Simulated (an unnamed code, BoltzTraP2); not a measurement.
## WS2 (Tungstenite): deformation potentials from strained cells

Wanted: volume and shear deformation potentials of WS2 (Tungstenite), with elastic constants from the same runs.

Main program and level: unnamed code; DFT PBEsol, scalar-relativistic, plane waves, PAW.

The database entry behind the starting cell differs from later determinations by our own check (an axis about 1.4 % long against later determinations), so it need not match the best structure at ambient conditions.

### 1. Starting point

The structure is hexagonal, space group P6_3/mmc (No. 194). Conventional cell: a = 3.180 Å, b = 3.180 Å, c = 12.500 Å, α = 90.00°, β = 90.00°, γ = 120.00°. Nearest to W lie 6 S at 2.41 Å. Nearest to S lie 3 W at 2.41 Å. Farther neighbours and most contacts between anions are not listed.

Coordinates:

```cif
data_structure
_symmetry_space_group_name_H-M 'P6_3/mmc'
_symmetry_Int_Tables_number 194
_cell_length_a 3.1800
_cell_length_b 3.1800
_cell_length_c 12.5000
_cell_angle_alpha 90.000
_cell_angle_beta 90.000
_cell_angle_gamma 120.000
_cell_volume 109.47
loop_
_atom_site_label
_atom_site_type_symbol
_atom_site_symmetry_multiplicity
_atom_site_Wyckoff_symbol
_atom_site_fract_x
_atom_site_fract_y
_atom_site_fract_z
_atom_site_occupancy
W1 W 2 c 0.33333 0.66667 0.25000 1
S1 S 4 f 0.33333 0.66667 0.62500 1
```

### 2. The cell as tabulated

The cell keeps its given size, so that the results do not carry the functional's error in volume. The ions relax in it.

input.yaml

```yaml
crystal:
  lattice:
    - [3.18, 0.0, 0.0]
    - [-1.59, 2.753961, 0.0]
    - [0.0, 0.0, 12.5]
  atoms:
    - { symbol: W, position: [0.333333, 0.666667, 0.25] }
    - { symbol: W, position: [0.666667, 0.333333, 0.75] }
    - { symbol: S, position: [0.333333, 0.666667, 0.625] }
    - { symbol: S, position: [0.666667, 0.333333, 0.125] }
    - { symbol: S, position: [0.333333, 0.666667, 0.875] }
    - { symbol: S, position: [0.666667, 0.333333, 0.375] }
kpoints:
  mp_grid: { grid: [12, 12, 4] }
hamiltonian:
  xc: pbesol
scf:
  occupations: { method: gaussian, width: 0.02 }
output:
  forces: true
  stress: true
  eigenvalues: true
  populations: true
relax:
  adjacent_minimum: "off"
  f_tol: 0.001
  max_steps: 60
```

The run is started by

```
dft run input.yaml --threads 4 --pin off --max-ram 16384MiB --backend cpu --events-out ev --progress --plain --runs-dir out
```

Numbers of over 12 decimals in the logs are rounded to 6 here.

Log:

```text
[...]
- { symbol: S, position: [0.333333, 0.666667, 0.625610] }
    - { symbol: S, position: [0.666667, 0.333333, 0.125610] }
    - { symbol: S, position: [0.333333, 0.666667, 0.874390] }
    - { symbol: S, position: [0.666667, 0.333333, 0.374390] }
--- Löwdin populations: 6 sites ---
  site symbol       q [e]
     0      W     13.5603
     1      W     13.5603
     2      S      6.0999
     3      S      6.0999
     4      S      6.0999
     5      S      6.0999
  spilling = 0.009225 (of n_electrons = 52.000000)
[key lines of the parts left out:]
SCF converged after 4 iterations
Free energy (F): -24058.136480 eV
Fermi energy:    11.685386 eV
P = ⅓ Tr σ = -1.9222 GPa (-19.222 kbar)
```

It took 3.8 s on 4 threads of AMD EPYC 9R45, shared host; peak memory 0.68 GiB; 14 s of CPU time.

Step by step:

| step | energy less that of the first step (eV) | largest force component (eV/Å) |
| --- | --- | --- |
| 1 | 0.0000 | 0.1531 |
| 2 | -0.0016 | 0.0881 |
| 3 | -0.0023 | 0.0003 |
| 4 | -0.0023 | 0.0003 |

The run keeps the 24 symmetry operations that it works with, so distortions that break them were not tested.

Final coordinates:

```cif
data_structure
_symmetry_space_group_name_H-M 'P 1'
_symmetry_Int_Tables_number 1
_cell_length_a 3.1800
_cell_length_b 3.1800
_cell_length_c 12.5000
_cell_angle_alpha 90.000
_cell_angle_beta 90.000
_cell_angle_gamma 120.000
_cell_volume 109.47
loop_
_atom_site_label
_atom_site_type_symbol
_atom_site_fract_x
_atom_site_fract_y
_atom_site_fract_z
_atom_site_occupancy
W1 W 0.33333 0.66667 0.25000 1
W2 W 0.66667 0.33333 0.75000 1
S3 S 0.33333 0.66667 0.62561 1
S4 S 0.66667 0.33333 0.12561 1
S5 S 0.33333 0.66667 0.87439 1
S6 S 0.66667 0.33333 0.37439 1
```

Numbers from this step:

- free energy: -24058.1365 eV
- pressure: -1.922 GPa
- energy per atom: -4009.6894 eV
- volume per atom: 18.24 Å³/atom
- VBM k: 0, 0, 0
- CBM k: 0.1667, 0.1667, 0
- gap on the ground-state mesh: 1.007 eV
- direct gap on the ground-state mesh: 1.708 eV

The relaxation ends 0.4 meV an atom lower, with a largest force component of 2.7e-4 eV/Å.

### 3. Curvature at the band edges

The curvature is taken from levels at small steps around each extremum, in 13 directions and at two step lengths.

input.yaml

```yaml
crystal:
  lattice:
    - [3.1800001247, 0.0, 0.0]
    - [-1.5900000623, 2.753960892, 0.0]
    - [0.0, 0.0, 12.5]
  atoms:
    - { symbol: W, position: [0.3333333333, 0.6666666667, 0.25] }
    - { symbol: W, position: [0.6666666667, 0.3333333333, 0.75] }
    - { symbol: S, position: [0.3333333333, 0.6666666667, 0.625609959] }
    - { symbol: S, position: [0.6666666667, 0.3333333333, 0.125609959] }
    - { symbol: S, position: [0.3333333333, 0.6666666667, 0.874390041] }
    - { symbol: S, position: [0.6666666667, 0.3333333333, 0.374390041] }
kpoints:
  mp_grid: { grid: [12, 12, 4] }
hamiltonian:
  xc: pbesol
scf:
  occupations: { method: gaussian, width: 0.01 }
  n_extra_bands: 12
output:
  eigenvalues: true
  eigenstates:
    kpoints:
      - [0.173944354, 0.173944354, 0.0]
      - [0.177993256, 0.171919903, 0.0]
      - [0.173944354, 0.177450806, 0.0]
      - [0.173944354, 0.173944354, 0.015915494]
      - [0.17680736, 0.174992287, 0.0]
      - [0.17680736, 0.170033415, 0.0]
      - [0.17680736, 0.172512851, 0.011253954]
      - [0.17680736, 0.172512851, -0.011253954]
      [... 151 more points cut here ...]
checkpoint:
  read: start.run
  write: ck
  compress: false
  write_wavefunctions: false
  write_every: 100000
```

Log:

```text
Warning: checkpoint.read: basis.xc_grid differs: saved 2, current 1 (points along each axis for each point of the dense box; where the key is left out runs that use forces, runs that use the stress, dielectric runs by a finite field, finite-displacement phonons, runs of phonons.displacement_patterns under a GGA or a meta-GGA, phonons by method: dfpt, dielectric runs by the response, runs on support functions, runs on [...]
[...]
--- Band table (eV; the first three rows and the last of 57) ---
  k-point 0: bands = [... 22 lower, 8.8639, 9.6188, 10.0604, 11.1820, 13.4016, 13.4016, 13.4078, 13.4078, ... 8 higher]
  k-point 1: bands = [... 22 lower, 8.8579, 9.0878, 10.4709, 11.1077, 13.4003, 13.4003, 13.4032, 13.4032, ... 8 higher]
  k-point 2: bands = [... 22 lower, 8.8434, 8.8434, 10.8744, 10.8744, 13.3992, 13.3992, 13.3992, 13.3992, ... 8 higher]
  k-point 56: bands = [... 22 lower, 8.1608, 8.1608, 10.4787, 10.4787, 12.2802, 12.2802, 13.7919, 13.7919, ... 8 higher]
[key lines of the parts left out:]
SCF converged after 3 iterations
Free energy (F): -24058.136533 eV
Fermi energy:    11.685656 eV
```

Elapsed: 3.5 s, on 4 threads; peak memory 0.71 GiB; 13 s of CPU time.

Numbers from this step:

```yaml
gap: 1.002 eV
least_direct_gap_at_the_extrema: 1.708 eV
```

Principal masses from central differences at 0.008 and 0.03 1/Å; none where several bands meet, where no mass tensor could be fitted or where the gap at the point is too small for a parabola. Band extrema:

| band | point | k1 | k2 | k3 | valleys in the zone | degeneracy | E - E_VBM (eV) | direct gap there (eV) | m1 (m_e) | m2 (m_e) | m3 (m_e) | DOS mass of one valley (m_e) | conductivity mass (m_e) | non-parabolicity (1/eV) |
| --- | --- | --- | --- | --- | --- | --- | --- | --- | --- | --- | --- | --- | --- | --- |
| conduction | Γ-K 0.52 | 0.1739 | 0.1739 | 0 | 6 | 1 | 1.002 | 2.545 | 0.516 | 0.537 | 0.591 | 0.547 | 0.546 | - |
| conduction | K | 0.3333 | 0.3333 | 0 | 2 | 2 | 1.098 | 1.708 | - | - | - | - | - | - |
| valence | Γ | 0 | 0 | 0 | 1 | 1 | 0 | 2.22 | 0.622 | 0.622 | 0.822 | 0.683 | 0.677 | - |

The refined gap is 1.002 eV, 6 meV under the value on the ground-state mesh, which misses an extremum. Spin–orbit coupling is left out, and with these heavy atoms it can move the edges and change the masses.

### 4. Strained cell: uniform, +0.5 %

Uniform scaling of the cell gives the volume potentials and the stiffness against it.

The cell differs from the one that the last finished run ended in (a 3.180 → 3.196 Å, b 3.180 → 3.196 Å, c 12.500 → 12.562 Å).

input.yaml

```yaml
crystal:
  lattice:
    - [3.1959001253, 0.0, 0.0]
    - [-1.5979500627, 2.7677306965, 0.0]
    - [0.0, 0.0, 12.5625]
  atoms:
    - { symbol: W, position: [0.3333333333, 0.6666666667, 0.25] }
    - { symbol: W, position: [0.6666666667, 0.3333333333, 0.75] }
    - { symbol: S, position: [0.3333333333, 0.6666666667, 0.625609959] }
    - { symbol: S, position: [0.6666666667, 0.3333333333, 0.125609959] }
    - { symbol: S, position: [0.3333333333, 0.6666666667, 0.874390041] }
    - { symbol: S, position: [0.6666666667, 0.3333333333, 0.374390041] }
kpoints:
  mp_grid: { grid: [9, 9, 2] }
hamiltonian:
  xc: pbesol
scf:
  occupations: { method: gaussian, width: 0.01 }
  n_extra_bands: 9
output:
  forces: true
  stress: true
  eigenvalues: true
  eigenstates:
    kpoints:
      - [-0.347888708, 0.173944354, 0.0]
      - [-0.173944354, -0.173944354, 0.0]
      - [-0.173944354, 0.347888708, 0.0]
      - [0.333333333, 0.333333333, 0.0]
      - [0.0, 0.0, 0.0]
  write_potential: true
  volumetric_format: npy
relax:
  adjacent_minimum: "off"
  f_tol: 0.002
  max_steps: 30
```

Log:

```text
[...]
Crystal: 6 atoms, lattice volume = 111.120 Å³
Basis set: ecut = 420 eV, 2201 PW (Γ), exchange–correlation on 48×48×180 points (8 copies of the dense FFT grid, shifted against one another)
Bands: 35, of which v1, the nominal top of the filled ones, is band 26 counted from 1 (25 counted from 0)
Symmetry: 24 space group operations
[...]
F+E_penalty+E_count = -24058.11115337 eV   max|allowed force component| = 8.916e-4 eV/Å
  atoms:
    - { symbol: W, position: [0.333333, 0.666667, 0.25] }
    - { symbol: W, position: [0.666667, 0.333333, 0.75] }
    - { symbol: S, position: [0.333333, 0.666667, 0.626655] }
    - { symbol: S, position: [0.666667, 0.333333, 0.126655] }
    - { symbol: S, position: [0.333333, 0.666667, 0.873345] }
    - { symbol: S, position: [0.666667, 0.333333, 0.373345] }
[key lines of the parts left out:]
SCF converged after 4 iterations
Free energy (F): -24058.111153 eV
Fermi energy:    11.464334 eV
P = ⅓ Tr σ = -2.8799 GPa (-28.799 kbar)
```

Elapsed: 2.4 s, on 4 threads; peak memory 0.62 GiB.

Step by step:

| step | energy less that of the first step (eV) | largest force component (eV/Å) |
| --- | --- | --- |
| 1 | 0.0000 | 0.2597 |
| 2 | -0.0044 | 0.1594 |
| 3 | -0.0068 | 0.0009 |
| 4 | -0.0068 | 0.0009 |

Forces are held to the 24 operations that the run works with; a distortion that breaks them can't arise in this run.

The atoms that moved most (Å):

| atom | dx | dy | dz | length |
| --- | --- | --- | --- | --- |
| S3 | 0.000 | 0.000 | 0.013 | 0.013 |
| S4 | 0.000 | 0.000 | 0.013 | 0.013 |
| S6 | 0.000 | 0.000 | -0.013 | 0.013 |
| S5 | 0.000 | 0.000 | -0.013 | 0.013 |

The relaxed structure:

```
W S
1.0
     3.19590    0.00000    0.00000
    -1.59795    2.76773    0.00000
     0.00000    0.00000   12.56250
W S
2 4
Direct
  0.33333 0.66667 0.25000
  0.66667 0.33333 0.75000
  0.33333 0.66667 0.62665
  0.66667 0.33333 0.12665
  0.33333 0.66667 0.87335
  0.66667 0.33333 0.37335
```

From the run's Fermi level; bands 1 to 26 are filled. Levels at the listed points:

| k1 | k2 | k3 | band 24 (eV) | band 25 (eV) | band 26 (eV) | band 27 (eV) | band 28 (eV) | band 29 (eV) |
| --- | --- | --- | --- | --- | --- | --- | --- | --- |
| -0.3479 | 0.1739 | 0 | -2.371 | -2.099 | -2.053 | 0.5194 | 1.239 | 1.492 |
| -0.1739 | -0.1739 | 0 | -2.371 | -2.099 | -2.053 | 0.5194 | 1.239 | 1.492 |
| -0.1739 | 0.3479 | 0 | -2.371 | -2.099 | -2.053 | 0.5194 | 1.239 | 1.492 |
| 0.3333 | 0.3333 | 0 | -3.386 | -1.3 | -1.144 | 0.5039 | 0.5039 | 1.677 |
| 0 | 0 | 0 | -2.08 | -1.565 | -0.5038 | 1.663 | 1.663 | 1.668 |

The pressure is -2.88 GPa.

### 5. Strained cell: uniform, -0.5 %

The opposite sign, so that central differences cancel the even orders.

The cell differs from the one that the last finished run ended in (a 3.196 → 3.164 Å, b 3.196 → 3.164 Å, c 12.562 → 12.438 Å).

Changes to input.yaml since step 4:

```diff
@@ -2,5 +2,5 @@
   lattice:
-    - [3.1959001253, 0.0, 0.0]
-    - [-1.5979500627, 2.7677306965, 0.0]
-    - [0.0, 0.0, 12.5625]
+    - [3.1641001241, 0.0, 0.0]
+    - [-1.582050062, 2.7401910876, 0.0]
+    - [0.0, 0.0, 12.4375]
   atoms:
```

Log:

```text
[...]
Crystal: 6 atoms, lattice volume = 107.836 Å³
Basis set: ecut = 420 eV, 2069 PW (Γ), exchange–correlation on 48×48×180 points (8 copies of the dense FFT grid, shifted against one another)
Bands: 35, of which v1, the nominal top of the filled ones, is band 26 counted from 1 (25 counted from 0)
Symmetry: 24 space group operations
[...]
F+E_penalty+E_count = -24058.15044478 eV   max|allowed force component| = 7.398e-4 eV/Å
  atoms:
    - { symbol: W, position: [0.333333, 0.666667, 0.25] }
    - { symbol: W, position: [0.666667, 0.333333, 0.75] }
    - { symbol: S, position: [0.333333, 0.666667, 0.624553] }
    - { symbol: S, position: [0.666667, 0.333333, 0.124553] }
    - { symbol: S, position: [0.333333, 0.666667, 0.875447] }
    - { symbol: S, position: [0.666667, 0.333333, 0.375447] }
[key lines of the parts left out:]
SCF converged after 4 iterations
Free energy (F): -24058.150445 eV
Fermi energy:    11.951928 eV
P = ⅓ Tr σ = -0.8959 GPa (-8.959 kbar)
```

Run time: 2.3 s. Hardware: 4 threads; peak memory 0.61 GiB.

Relaxation path:

| step | energy less that of the first step (eV) | largest force component (eV/Å) |
| --- | --- | --- |
| 1 | 0.0000 | 0.2741 |
| 2 | -0.0053 | 0.1372 |
| 3 | -0.0072 | 0.0007 |
| 4 | -0.0072 | 0.0007 |

Forces are held to the 24 operations that the run works with; a distortion that breaks them can't arise in this run.

The atoms that moved most (Å):

| atom | dx | dy | dz | length |
| --- | --- | --- | --- | --- |
| S6 | 0.000 | 0.000 | 0.013 | 0.013 |
| S4 | 0.000 | 0.000 | -0.013 | 0.013 |
| S5 | 0.000 | 0.000 | 0.013 | 0.013 |
| S3 | 0.000 | 0.000 | -0.013 | 0.013 |

The relaxed structure:

```xyz
6
Lattice="3.1641 0.0000 0.0000 -1.5821 2.7402 0.0000 0.0000 0.0000 12.4375" Properties=species:S:1:pos:R:3 pbc="T T T"
W     0.0000    1.8268    3.1094
W     1.5821    0.9134    9.3281
S     0.0000    1.8268    7.7679
S     1.5821    0.9134    1.5491
S     0.0000    1.8268   10.8884
S     1.5821    0.9134    4.6696
```

From the run's Fermi level; bands 1 to 26 are filled. Levels at the listed points:

| k1 | k2 | k3 | band 24 (eV) | band 25 (eV) | band 26 (eV) | band 27 (eV) | band 28 (eV) | band 29 (eV) |
| --- | --- | --- | --- | --- | --- | --- | --- | --- |
| -0.3479 | 0.1739 | 0 | -2.416 | -2.112 | -2.082 | 0.4347 | 1.266 | 1.547 |
| -0.1739 | -0.1739 | 0 | -2.416 | -2.112 | -2.082 | 0.4347 | 1.266 | 1.547 |
| -0.1739 | 0.3479 | 0 | -2.416 | -2.112 | -2.082 | 0.4347 | 1.266 | 1.547 |
| 0.3333 | 0.3333 | 0 | -3.451 | -1.311 | -1.123 | 0.6458 | 0.6458 | 1.538 |
| 0 | 0 | 0 | -2.091 | -1.728 | -0.5435 | 1.73 | 1.73 | 1.737 |

The pressure is -0.90 GPa.

### 6. Strained cell: along x, +0.5 %

A stretch along x gives the potentials and stresses for that axis.

The cell differs from the one that the last finished run ended in (a 3.164 → 3.196 Å, b 3.164 → 3.184 Å, c 12.438 → 12.500 Å).

Changes to input.yaml since step 5:

```diff
@@ -2,5 +2,5 @@
   lattice:
-    - [3.1641001241, 0.0, 0.0]
-    - [-1.582050062, 2.7401910876, 0.0]
-    - [0.0, 0.0, 12.4375]
+    - [3.1959001253, 0.0, 0.0]
+    - [-1.5979500627, 2.753960892, 0.0]
+    - [0.0, 0.0, 12.5]
   atoms:
```

Log:

```text
[...]
Crystal: 6 atoms, lattice volume = 110.017 Å³
Basis set: ecut = 420 eV, 2161 PW (Γ), exchange–correlation on 48×48×180 points (8 copies of the dense FFT grid, shifted against one another)
Bands: 35, of which v1, the nominal top of the filled ones, is band 26 counted from 1 (25 counted from 0)
Symmetry: 8 space group operations
[...]
F+E_penalty+E_count = -24058.12375290 eV   max|allowed force component| = 4.888e-4 eV/Å
  atoms:
    - { symbol: W, position: [0.333396, 0.666793, 0.25] }
    - { symbol: W, position: [0.666604, 0.333207, 0.75] }
    - { symbol: S, position: [0.332975, 0.665950, 0.625830] }
    - { symbol: S, position: [0.667025, 0.334050, 0.125830] }
    - { symbol: S, position: [0.332975, 0.665950, 0.874170] }
    - { symbol: S, position: [0.667025, 0.334050, 0.374170] }
[key lines of the parts left out:]
SCF converged after 3 iterations
Free energy (F): -24058.123753 eV
Fermi energy:    11.641776 eV
P = ⅓ Tr σ = -2.3868 GPa (-23.868 kbar)
```

Wall time 4.1 s (4 threads); peak memory 0.66 GiB; 15 s of CPU time.

Hardly anything moved in the relaxation; the energy changed by under 0.2 meV an atom.

From the run's Fermi level; bands 1 to 26 are filled. Levels at the listed points:

| k1 | k2 | k3 | band 24 (eV) | band 25 (eV) | band 26 (eV) | band 27 (eV) | band 28 (eV) | band 29 (eV) |
| --- | --- | --- | --- | --- | --- | --- | --- | --- |
| -0.3479 | 0.1739 | 0 | -2.405 | -2.107 | -2.066 | 0.482 | 1.238 | 1.47 |
| -0.1739 | -0.1739 | 0 | -2.395 | -2.127 | -2.081 | 0.477 | 1.232 | 1.497 |
| -0.1739 | 0.3479 | 0 | -2.395 | -2.127 | -2.081 | 0.477 | 1.232 | 1.497 |
| 0.3333 | 0.3333 | 0 | -3.41 | -1.321 | -1.154 | 0.5218 | 0.522 | 1.616 |
| 0 | 0 | 0 | -2.08 | -1.623 | -0.5217 | 1.648 | 1.653 | 1.677 |

### 7. Strained cell: along x, -0.5 %

The opposite sign, so that central differences cancel the even orders.

The cell differs from the one that the last finished run ended in (a 3.196 → 3.164 Å, b 3.184 → 3.176 Å, γ 120.1 → 119.9°).

Changes to input.yaml since step 6:

```diff
@@ -2,4 +2,4 @@
   lattice:
-    - [3.1959001253, 0.0, 0.0]
-    - [-1.5979500627, 2.753960892, 0.0]
+    - [3.1641001241, 0.0, 0.0]
+    - [-1.582050062, 2.753960892, 0.0]
     - [0.0, 0.0, 12.5]
```

Log:

```text
[...]
Crystal: 6 atoms, lattice volume = 108.923 Å³
Basis set: ecut = 420 eV, 2117 PW (Γ), exchange–correlation on 48×48×180 points (8 copies of the dense FFT grid, shifted against one another)
Bands: 35, of which v1, the nominal top of the filled ones, is band 26 counted from 1 (25 counted from 0)
Symmetry: 8 space group operations
[...]
F+E_penalty+E_count = -24058.14430923 eV   max|allowed force component| = 8.090e-5 eV/Å
  atoms:
    - { symbol: W, position: [0.333280, 0.666560, 0.250000] }
    - { symbol: W, position: [0.666720, 0.333440, 0.750000] }
    - { symbol: S, position: [0.333687, 0.667374, 0.625383] }
    - { symbol: S, position: [0.666313, 0.332626, 0.125383] }
    - { symbol: S, position: [0.333687, 0.667374, 0.874617] }
    - { symbol: S, position: [0.666313, 0.332626, 0.374617] }
[key lines of the parts left out:]
SCF converged after 3 iterations
Free energy (F): -24058.144309 eV
Fermi energy:    11.796133 eV
P = ⅓ Tr σ = -1.4450 GPa (-14.450 kbar)
```

The job ended after 4 s (4 threads; peak memory 0.64 GiB).

Hardly anything moved in the relaxation; the energy changed by under 0.2 meV an atom.

From the run's Fermi level; bands 1 to 26 are filled. Levels at the listed points:

| k1 | k2 | k3 | band 24 (eV) | band 25 (eV) | band 26 (eV) | band 27 (eV) | band 28 (eV) | band 29 (eV) |
| --- | --- | --- | --- | --- | --- | --- | --- | --- |
| -0.3479 | 0.1739 | 0 | -2.408 | -2.131 | -2.095 | 0.4477 | 1.24 | 1.544 |
| -0.1739 | -0.1739 | 0 | -2.417 | -2.11 | -2.079 | 0.4527 | 1.248 | 1.517 |
| -0.1739 | 0.3479 | 0 | -2.417 | -2.11 | -2.079 | 0.4527 | 1.248 | 1.517 |
| 0.3333 | 0.3333 | 0 | -3.444 | -1.314 | -1.139 | 0.6011 | 0.6013 | 1.575 |
| 0 | 0 | 0 | -2.119 | -1.694 | -0.5525 | 1.69 | 1.696 | 1.719 |

(Part 1 of 2 ends here.)

[Launcher and loader lines and one remark on files are left out of these logs.]

[Logs are printed without paths, hosts, clocks, repeated set-up lines and the standing remarks that a program may print on its own settings, such as how far it seeks lower states.]

[Hosts, paths, dates, database ids (printed as entryN), source tags and the programs' standing remarks are cut or masked in the printed files.]
